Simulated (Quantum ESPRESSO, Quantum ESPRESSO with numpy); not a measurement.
Entries from a set of simulations; values are calculated unless marked as measured.

```json
{"subject": "Band extrema and thermoelectric coefficients of LiF", "lattice_ang": [[3.0289, 0.0, 0.0], [-1.5145, 2.6231, 0.0], [0.0, 0.0, 4.649]], "atoms": [["Li", 0.3333, 0.6667, 0.3842], ["Li", 0.6667, 0.3333, 0.8842], ["F", 0.3333, 0.6667, 0.9908], ["F", 0.6667, 0.3333, 0.4908]], "method": "DFT LDA, scalar-relativistic, plane waves, PseudoDojo stringent norm-conserving pseudopotentials", "program": "Quantum ESPRESSO 7.5 and Quantum ESPRESSO with numpy post-processing", "settings_of_one_run": "cutoff 96 Ry, 9×9×4 k-mesh, fixed occupations, SCF threshold 1.00e-11 Ry", "cost": "6 runs, 2.8 min in all on 4 MPI ranks of Arm Neoverse V1, shared host (the runs of this entry)", "notes": "Semilocal functionals usually give gaps that are too small, and light masses that are too light along with them.", "results": {"gap": "7.873 eV, direct", "valence_band_maximum": "Γ", "conduction_band_minimum": "Γ", "electron_masses_m": "0.853, 0.887, 0.887", "hole_masses_m": "0.999, 6.31, 6.31", "seebeck_coefficient_at_300_k_n_type_1e19_cm_minus3_x_y_z": "-282, -282, -283 µV/K", "seebeck_coefficient_at_300_k_p_type_1e19_cm_minus3_x_y_z": "474, 474, 454 µV/K"}}
```

[Launcher and loader lines and one remark on files are left out of these logs.]

[Logs are printed without paths, hosts, clocks, repeated set-up lines and the standing remarks that a program may print on its own settings, such as how far it seeks lower states.]

[Hosts, paths, dates, database ids (printed as entryN), source tags and the programs' standing remarks are cut or masked in the printed files.]
